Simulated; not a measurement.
# YCu (Pm-3m): vibrational entropy S against temperature, fitted and tested on a withheld row

System: YCu (Pm-3m), 1 Y and 1 Cu in the cell. Cell as run: a = 3.425, b = 3.425, c = 3.425 Å, angles 90.0, 90.0, 90.0°, 2 atoms. From the study “YCu (Pm-3m): from the cell to its phonons”.

Method: DFT PBEsol, scalar-relativistic, plane waves, PAW; PAW set soft_1. Settings shared by all rows: cutoff 420 eV, 12×12×12 k-mesh, 4×4×4 q-mesh, Methfessel-Paxton occupations, smearing width 0.2 eV, PAW set soft 1. These are harmonic frequencies at zero temperature: anharmonic shifts, linewidths and thermal expansion are left out.

Harmonic thermodynamic functions per atom, from the density of states. Interpolated from a 4×4×4 q mesh.

The table, with one value held back:

```csv
temperature (K),vibrational entropy S (J/mol-atom/K)
0,0.00
50,6.38
100,17.74
200,33.07
300,42.80
400,49.83
500,55.33
600,?
700,63.67
800,66.98
900,69.91
1000,72.53
```

Q: What vibrational entropy S should the row at temperature = 600 K hold? Fit a suitable law to the other rows.

**Law.** At high temperature the harmonic entropy is S = 3R [ln(T/θ₀) + 1] + b/T², with kθ₀ the geometric mean of ħω, so S − 3R ln T is a straight line in 1/T² (3R = 24.943 J/(mol K), T in K). Only rows from 300 K up are used. In symbols, S − 3R ln T = c0 + c1 (10⁴/T²), with vibrational entropy S in J/mol-atom/K.

**Fit.** Least squares on 7 rows: the means are 0.0388556 for 10⁴/T² and -99.6862 for S − 3R ln T; the sums about the means are Sxx = 0.00819644 and Sxy = 0.0242789. So c1 = Sxy/Sxx = 2.9621 and c0 = -99.6862 − c1 × 0.0388556 = -99.8013.

```csv
temperature (K),10⁴/T²,S − 3R ln T,computed,fit,computed − fit
300,0.11111,-99.4717,42.80,42.800,0.000
400,0.0625,-99.6175,49.83,49.831,-0.001
500,0.04,-99.6835,55.33,55.331,-0.001
700,0.020408,-99.7362,63.67,63.665,0.005
800,0.015625,-99.7569,66.98,66.982,-0.002
900,0.012346,-99.7649,69.91,69.910,0.000
1000,0.01,-99.7729,72.53,72.531,-0.001
```

The intercept is 3R (1 − ln θ₀), so θ₀ = exp(1 − c0/3R) = 149 K, or 103 cm⁻¹.

**Prediction.** At temperature = 600 K, 10⁴/T² = 0.027778, the fit gives S − 3R ln T = -99.7190, so the law predicts 59.842 J/mol-atom/K. The computed value is 59.84 J/mol-atom/K, within one unit of its last digit of the prediction. The row lies between fitted rows, so this is an interpolation.

Cost of the run (DFPT phonons, PBEsol, YCu, 2 atoms, k-mesh 12×12×12, cutoff 420 eV, q-mesh 4×4×4): 5.6 min of wall time on 4 threads of Arm Neoverse V1, shared host.

[Logs are printed without paths, hosts, clocks, repeated set-up lines and the standing remarks that a program may print on its own settings, such as how far it seeks lower states.]

[Hosts, paths, dates, database ids (printed as entryN), source tags and the programs' standing remarks are cut or masked in the printed files.]
